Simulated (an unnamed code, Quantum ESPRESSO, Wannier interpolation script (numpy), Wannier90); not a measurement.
# GaSb: spin Hall conductivity from Wannier functions, part 2 of 2

Aim: the intrinsic spin Hall conductivity of GaSb and its change with filling.

unnamed code; PBE, plane waves, spinors with spin–orbit coupling; Wannier interpolation.

So far. Step 2 (Self-consistent run): The run, held to time reversal, converged; its Fermi energy lies at 7.93 eV on this program's zero. Step 3 (Wannier functions): The run wrote the overlaps, projections and energies for the next step.

The database entry behind the starting cell differs from later determinations by our own check (about 0.4 % long), so it need not match the best structure at ambient conditions.

## 5. Another try

Level of this step: Wannier interpolation of PBE plane-wave DFT on spinors with spin-orbit coupling, PAW potentials; rigid bands, intrinsic parts (Wannier interpolation script (numpy)).

One choice of the model is changed to see whether the results hang on it: a higher frozen window.

berry.in

```
seed = w
model = projections
fermi_energy = 7.93474
temperature = 100
threads = 2
electrons = 8
meshes = 28 28 28  60 60 60
reduce_mesh = true
outer_window = -3.9 20.01
subspace_iterations = 15
spread_steps = 150
start = atomic
broadening = 0.2
frozen_window = -3.9 10.52
bands_file = bands.tsv
path = 0 0 0  -0.5 -0.5 0  -0.375 -0.375 0.25  -0.375 0 0.375  0 0 0  -0 -0 0.5
check_window = 1.5
```

On the command line:

```
> python berry.py berry.in
```

Log:

```text
Wannier interpolation of Berry-phase quantities

 bands 50, functions 16, k-points 64 (4 4 4), neighbours 8
 states in the outer window: 24 to 28; frozen: 8 to 12
 subspace: Omega_I = 25.7592 A^2 after 15 iterations; least singular value of the projections 3.41e-01; spread descent 15 steps; share on the trial orbitals 0.9787
 total spread 38.6317 A^2
   n      centre (A)                     spread (A^2)
   1    0.0000    0.0000    0.0000     1.7154
   2    0.0000    0.0000    0.0000     1.7154
   3    0.0000    0.0000    0.0000     2.7656
   4    0.0000    0.0000    0.0000     2.7656
   5    0.0000    0.0000    0.0000     2.7656
   6    0.0000    0.0000    0.0000     2.7656
[...]
sums are averaged over 48 operations of the point group (24 with time reversal)
 Fermi level of the model for 8 electrons at 100 K: 7.9468 eV (+12 meV from the typed one)

 bands on the path within 1.5 eV of the Fermi level: miss against the run's own, r.m.s. 52.3 meV, largest 219 meV (518 levels)
 model ready after 1 s

 anomalous Hall conductivity at the Fermi level (S/cm)
   mesh            T = 0: yz          zx          xy    |  T: yz          zx          xy       seconds   points summed
   28   28   28          0.0         0.0         0.0  |         0.0         0.0         0.0       4.3     21952
   60   60   60          0.0         0.0         0.0  |         0.0         0.0         0.0       1.5      7680
 mesh 28 28 28: spin Hall z:xy x:yz y:zx       5.5       5.5       5.5; orbital   -1063.0   -1063.0   -1063.0; Nernst   0.000   0.000   0.000
 mesh 60 60 60: spin Hall z:xy x:yz y:zx       5.9       5.9       5.9; orbital   -1061.6   -1061.6   -1061.6; Nernst   0.000   0.000   0.000
 largest part removed by the averaging on the shifted mesh 28 28 28 (noise of model and mesh): ahc 1, shc 7, ohc 8

 at the Fermi level, T = 100 K: states below 8.000, density of states 0.004 /eV a cell
[...]
plasma energies xx yy zz (eV):    0.051    0.051    0.051
[...]
spin Hall conductivity ((hbar/e) S/cm); rows current, columns field
   x         0.0        0.0        0.0
             0.0        0.0        5.9
             0.0       -5.9        0.0
   y         0.0        0.0       -5.9
             0.0        0.0        0.0
             5.9        0.0        0.0
   z         0.0        5.9        0.0
            -5.9        0.0        0.0
             0.0        0.0        0.0
 orbital (atom-centred) Hall conductivity ((hbar/e) S/cm); rows current, columns field
   x         0.0        0.0        0.0
             0.0        0.0    -1061.6
             0.0     1061.6        0.0
   y         0.0        0.0     1061.6
             0.0        0.0        0.0
         -1061.6        0.0        0.0
   z         0.0    -1061.6        0.0
          1061.6        0.0        0.0
             0.0        0.0        0.0
[...]
done after 7 s
```

Wall time 7.4 s (2 threads of Arm Neoverse V2, shared host); peak memory 0.15 GiB.

Numbers from this step:

| Quantity | Value |
| --- | --- |
| gauge-invariant spread | 25.76 Å² |
| miss along the path near the Fermi energy, r.m.s. | 0.05235 eV |
| miss along the path near the Fermi energy, largest | 0.2190 eV |
| total spread | 38.63 Å² |

The miss along the path goes from 53 to 52 meV r.m.s. That is beyond the limits, so its sums don't count.

## 6. Another try

One choice of the model is changed to see whether the results hang on it: a narrow outer window.

berry.in: that of step 5 with these lines changed.

```diff
@@ -8,3 +8,3 @@
 reduce_mesh = true
-outer_window = -3.9 20.01
+frozen_window = -3.9 10.47
 subspace_iterations = 15
@@ -13,3 +13,3 @@
 broadening = 0.2
-frozen_window = -3.9 10.52
+outer_window = -3.9 16.82
 bands_file = bands.tsv
```

On the command line:

```
> python berry.py berry.in
```

Log:

```text
Wannier interpolation of Berry-phase quantities

 bands 50, functions 16, k-points 64 (4 4 4), neighbours 8
 states in the outer window: 16 to 22; frozen: 8 to 12
 subspace: Omega_I = 30.5529 A^2 after 15 iterations; least singular value of the projections 1.05e-01; spread descent 16 steps; share on the trial orbitals 0.9887
 total spread 46.9420 A^2
   n      centre (A)                     spread (A^2)
   1    0.0000    0.0000    0.0000     1.7602
   2    0.0000    0.0000    0.0000     1.7602
   3    0.0000    0.0000    0.0000     3.5618
   4    0.0000    0.0000    0.0000     3.5618
   5    0.0000    0.0000    0.0000     3.5620
   6    0.0000    0.0000    0.0000     3.5620
[...]
sums are averaged over 48 operations of the point group (24 with time reversal)
 Fermi level of the model for 8 electrons at 100 K: 7.9441 eV (+9 meV from the typed one)

 bands on the path within 1.5 eV of the Fermi level: miss against the run's own, r.m.s. 99.7 meV, largest 347 meV (524 levels)
 model ready after 1 s

 anomalous Hall conductivity at the Fermi level (S/cm)
   mesh            T = 0: yz          zx          xy    |  T: yz          zx          xy       seconds   points summed
   28   28   28          0.0         0.0         0.0  |         0.0         0.0         0.0       4.1     21952
   60   60   60          0.0         0.0         0.0  |         0.0         0.0         0.0       1.5      7680
 mesh 28 28 28: spin Hall z:xy x:yz y:zx       4.7       4.7       4.7; orbital    -989.2    -989.2    -989.2; Nernst   0.000   0.000   0.000
 mesh 60 60 60: spin Hall z:xy x:yz y:zx       5.7       5.7       5.7; orbital    -986.9    -986.9    -986.9; Nernst   0.000   0.000   0.000
 largest part removed by the averaging on the shifted mesh 28 28 28 (noise of model and mesh): ahc 1, shc 7, ohc 8

 at the Fermi level, T = 100 K: states below 8.000, density of states 0.004 /eV a cell
[...]
plasma energies xx yy zz (eV):    0.054    0.054    0.054
[...]
spin Hall conductivity ((hbar/e) S/cm); rows current, columns field
   x         0.0        0.0        0.0
             0.0        0.0        5.7
             0.0       -5.7        0.0
   y         0.0        0.0       -5.7
             0.0        0.0        0.0
             5.7        0.0        0.0
   z         0.0        5.7        0.0
            -5.7        0.0        0.0
             0.0        0.0        0.0
 orbital (atom-centred) Hall conductivity ((hbar/e) S/cm); rows current, columns field
   x         0.0        0.0        0.0
             0.0        0.0     -986.9
             0.0      986.9        0.0
   y         0.0        0.0      986.9
             0.0        0.0        0.0
          -986.9        0.0        0.0
   z         0.0     -986.9        0.0
           986.9        0.0        0.0
             0.0        0.0        0.0
[...]
done after 7 s
```

Run time: 7.1 s. Hardware: 2 threads; peak memory 0.15 GiB; 13 s of CPU time.

Read from the output:

```yaml
gauge_invariant_spread: 30.55 Å²
miss_along_the_path_near_the_fermi_energy_r_m_s: 0.09972 eV
miss_along_the_path_near_the_fermi_energy_largest: 0.3473 eV
total_spread: 46.94 Å²
```

The miss along the path goes from 53 to 100 meV r.m.s. That is beyond the limits, so its sums don't count.

## 7. Outcome

| Property | Result |
| --- | --- |
| Hall conductivities | none obtained |

**Reading.** No Hall value is taken from this chain: the model missed its limits, as told above.

[Logs and program files are shortened in this print: banners, set-up blocks, solver, clock and traceback lines can be left out without a mark of their own.]

[Logs are printed without paths, hosts, clocks, repeated set-up lines and the standing remarks that a program may print on its own settings, such as how far it seeks lower states.]

[Hosts, paths, dates, database ids (printed as entryN), source tags and the programs' standing remarks are cut or masked in the printed files.]

[Where a cell is said to come from a database of computed structures, the database is the Materials Project.]

[Lattice constants of own cells that a recipe calls measured were typed without a cited source.]

[This study's Quantum ESPRESSO runs used version 7.5.]
